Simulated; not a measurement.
# CaO (Fm-3m): C_O, q = −2, part 2 of 2

One charge state (−2) of a substitutional impurity in CaO (Fm-3m), run in a cell of 54 host atoms with 1 O taken out and 1 C put in.

Plane-wave PAW DFT, r2SCAN; relaxation and single points of a defect supercell at fixed charge in a uniform background.

So far: Set-up; Relaxing the atoms, r2SCAN.

## (3) Single point on the relaxed structure

Level of this step: plane-wave PAW DFT, r2SCAN; single point of a charged defect supercell on the structure relaxed with r2SCAN; PAW set soft_1.

The relaxed structure is kept and the sampling changed to a 2×2×2 shifted mesh. This run also reports how far each state near the gap is spread.

The sampling is now a 2×2×2 shifted mesh.

File qm2.point/input.yaml:

```yaml
crystal:
  checkpoint: "../qm2.relax.run"
  host: checkpoint
total_charge: -2
basis:
  ecutwfc: 500
  xc_grid: 2
hamiltonian:
  xc: r2scan
  pseudopotentials: { kind: paw, paw: { folder: soft_1 } }
kpoints:
  mp_grid: { grid: [2, 2, 2], shift: [0.5, 0.5, 0.5] }
scf:
  occupations: { method: fermi_dirac, width: 0.01 }
  max_iter: 100
output:
  forces: true
  eigenvalues: true
  charged_corrections:
    epsilon: 3.85
    static_epsilon: 16.67
    defect_position: [0.5, 0.5, 0.5]
  eigenstates: { localisation: true }
  populations: true
checkpoint:
  read: "../qm2.relax.run"
  write: "../qm2.point.run"
  compress: false
  write_wavefunctions: false
  write_every: 100000
```

On the command line:

```bash
> dft run input.yaml --threads 4 --pin off --max-ram 15073MiB --backend cpu --events-out ev --progress --plain --runs-dir out
```

Numbers of over 12 decimals in the logs are rounded to 6 here.

The log of the run:

```text
[...]
crystal.checkpoint: the structure is that of <dir>, a `relax` run, at its step 7: its result, under r2scan at a charge of -2 e; 54 atoms read, 0 with a starting moment; crystal.structure_sha256 for this input is
[...]
Crystal: 54 atoms, lattice volume = 744.345 Å³
Basis set: ecut = 500 eV, 18883 PW (Γ), exchange–correlation on 150×150×150 points (8 copies of the dense FFT grid, shifted against one another)
Bands: 270, of which v1, the nominal top of the filled ones, is band 216 counted from 1 (215 counted from 0)
Symmetry: 1 space group operations
[...]
k-points: 4 of 8 (time reversal used)
[...]
Stability of the state it starts from, as read at its close in the unpolarized treatment: not read negative (Ritz values of 1 − χ₀K, real part plus size of imaginary part, from 0.98 to 1.7, by its mixing steps under no symmetry)
[...]
SCF iter   6: F=-64296.346600 eV  HF=-64296.346600 eV  |F-HF|=1.91e-8  |Δ(HF+E_count)|=   3.27e-7  Δρ=2.96e-6  dr2=5.77e-8  dr2_τ=5.29e-9  ethr=2.31e-11  ⟨swp⟩=16.2  Hψ=6181  notcnv=0
SCF 1 converged in 6 iterations: F = -64296.346600 eV  dr2 = 5.77e-8
[...]
SCF converged after 6 iterations
Free energy (F): -64296.346600 eV
[...]
Internal energy: -64296.346600 eV  (E = F + TS)
E sigma→0 (E₀):  -64296.346600 eV
Fermi energy:    11.166962 eV
[...]
--- Forces (eV/Å), atoms counted from 1 ---
  atom   1  Ca     0.00106389    -0.00005833    -0.00107086
  atom   2  O     -0.00042335    -0.00303028    -0.00230597
  [... 19 atoms left out ...]
  atom  22  O      0.00981270     0.00221268     0.00771689
  [... 3 atoms left out ...]
  atom  26  O      0.01139211     0.00941577     0.00251800
  [... 1 atom left out ...]
  atom  28  C      0.00021854     0.00034839     0.00059610
  atom  29  Ca    -0.01248571    -0.01022786    -0.05619697
  [... 3 atoms left out ...]
  atom  33  Ca     0.00091282    -0.05551934    -0.01086701
  [... 1 atom left out ...]
  atom  35  Ca     0.05706275    -0.00101546     0.01434487
  [... 8 atoms left out ...]
  atom  44  O      0.01587453    -0.00013371    -0.01548032
  atom  45  Ca    -0.05559173    -0.00005911    -0.01458360
  [... 1 atom left out ...]
  atom  47  Ca     0.00004859     0.05570400     0.01011051
  [... 3 atoms left out ...]
  atom  51  Ca     0.01343777     0.01044467     0.05314315
  [... 3 atoms left out ...]
  max |Σ_I F_I| component: 1.36e-2 eV/Å
--- Charged-cell corrections in eV (Makov–Payne, q = -2.000 e, ε = 3.850 of the electrons, 16.670 with the ions) ---
[...]
E_corr1          = +2.383980  (monopole, q²α_M/2εL)
  F Makov-Payne    = n/a  (the rows are of the electrons' constant alone; dft place-levels tells what screens the charge)
[...]
--- Band table (eV) ---
[...]
[... further k-points left out ...]
--- Löwdin populations: 54 sites ---
  site symbol       q [e]
     0     Ca      8.3407
     1      O      7.3749
  [... 19 atoms left out ...]
    21      O      7.3750
  [... 3 atoms left out ...]
    25      O      7.3751
  [... 1 atom left out ...]
    27      C      6.2408
    28     Ca      8.3752
  [... 3 atoms left out ...]
    32     Ca      8.3752
  [... 1 atom left out ...]
    34     Ca      8.3752
  [... 8 atoms left out ...]
    43      O      7.3752
    44     Ca      8.3752
  [... 1 atom left out ...]
    46     Ca      8.3752
  [... 3 atoms left out ...]
    50     Ca      8.3752
  [... 3 atoms left out ...]
  spilling = 0.019978 (of n_electrons = 432.000000)
```

Run time: 1.8 min. Hardware: 4 threads of Arm Neoverse V1, shared host; peak memory 4.8 GiB; 6.5 min of CPU time.

The column dr2 measures how far the density is from self-consistency, as an energy; F and HF (Harris–Foulkes) agree once it is small.

Under r2SCAN at a 2×2×2 shifted mesh the largest force component on this structure is 0.06 eV/Å.

From eigenstates.tsv, first k-point; energies on the run's zero. The participation number counts the atoms that a state is spread over, of 54; bands count from 0.

```
spin  band  energy (eV)  occupation  participation  largest share on  share
both   210        7.075        2.00           29.9               O16   0.04
both   211        7.209        2.00           28.9               O22   0.04
both   212        7.209        2.00           28.9               O16   0.04
both   213       10.453        2.00            2.8               C28   0.59
both   214       10.496        2.00            2.7               C28   0.59
both   215       10.497        2.00            2.7               C28   0.59
both   216       12.065        0.00           44.7              Ca49   0.03
both   217       12.065        0.00           44.7              Ca43   0.03
both   218       12.109        0.00           45.5              Ca53   0.03
both   219       12.562        0.00           45.2               Ca1   0.03
both   220       12.562        0.00           45.2               Ca1   0.03
```

Under r2SCAN at the first k-point of a 2×2×2 shifted mesh, the highest filled state is spread over 3 of 54 atoms, and the lowest empty one, 1.57 eV above it, is spread over 45 of 54 atoms.

Löwdin populations of the atoms near the centre, and their excess over far atoms of the same element, which can also hold differences between inequivalent host sites (the log counts sites from 0):

```
atom  distance from the centre (Å)  electrons  excess
 C28                          0.00      6.241       -
Ca45                          2.37      8.375   0.036
Ca33                          2.37      8.375   0.036
Ca51                          2.37      8.375   0.036
Ca29                          2.37      8.375   0.036
Ca47                          2.38      8.375   0.036
Ca35                          2.38      8.375   0.036
 O26                          3.47      7.375  -0.001
```

From the caveats of place-levels on the r2SCAN run of this state at a 2×2×2 shifted mesh, each cut to its opening words:

- charge −2: it parts from the run that its charge is read beside by 2 carriers, of which the mean alone is read, by its potential at epsilon 3.85, taken for that of held [...]
- charge −2: its alignment with the host at atomic sites is doubtful: the cell is too small to show whether the defect's potential has decayed: take a larger one

## (4) Results

```yaml
charge: −2
total_moment: none, the run has no spin polarisation
energy_gained_in_the_first_finished_relaxation_of_this_state_as_set_up: 1.40 eV, from the randomly displaced start
largest_displacement_from_the_ideal_sites: 0.08 Å
neighbours_of_c28: Ca 2.37, Ca 2.37, Ca 2.37, Ca 2.37, Ca 2.37, Ca 2.37 Å
correction_by_place_levels_image_charge_and_alignment_r2scan: 0.55 eV
move_of_c28_off_its_site: 0.00 Å
highest_filled_state_at_the_first_k_point: spread over 3 of 54 atoms
lowest_empty_state_at_the_first_k_point: 1.57 eV above it, spread over 45 of 54 atoms
```

In words: At charge −2 the cell relaxes by 1.40 eV from its start (a figure that depends in part on that start) in its first finished relaxation; after the last one (r2SCAN) atoms stand up to 0.08 Å from the ideal sites; at the first k-point the highest filled state is spread over 3 of 54 atoms and the lowest empty one lies 1.57 eV above it. place-levels (r2SCAN) holds charge −2 at 0 μB, and puts (−1/−2) at 3.64 eV above the valence top, with a gap of 4.20 eV. The energy fell by 1.401 eV from the randomly displaced start; against the sites as typed, O44 ends farthest off, by 0.08 Å, once the mean shift is taken out. Against a neutral run at the same places, place-levels reads the difference in charge as narrow (1.19 Å where it is widest against the cell, wide from 1.44 Å); the carrier so read can be that of either run. Keep in mind: r2SCAN makes the gap too small and tends to spread out bound carriers.

[Logs are printed without paths, hosts, clocks, repeated set-up lines and the standing remarks that a program may print on its own settings, such as how far it seeks lower states.]

[Hosts, paths, dates, database ids (printed as entryN), source tags and the programs' standing remarks are cut or masked in the printed files.]

[A defect's name tells the site on which it was built; relaxed atoms can leave that site.]

[For some hosts the program warned that the k-mesh of the response run may be too coarse for force constants and the static dielectric constant; such warnings are not shown here.]
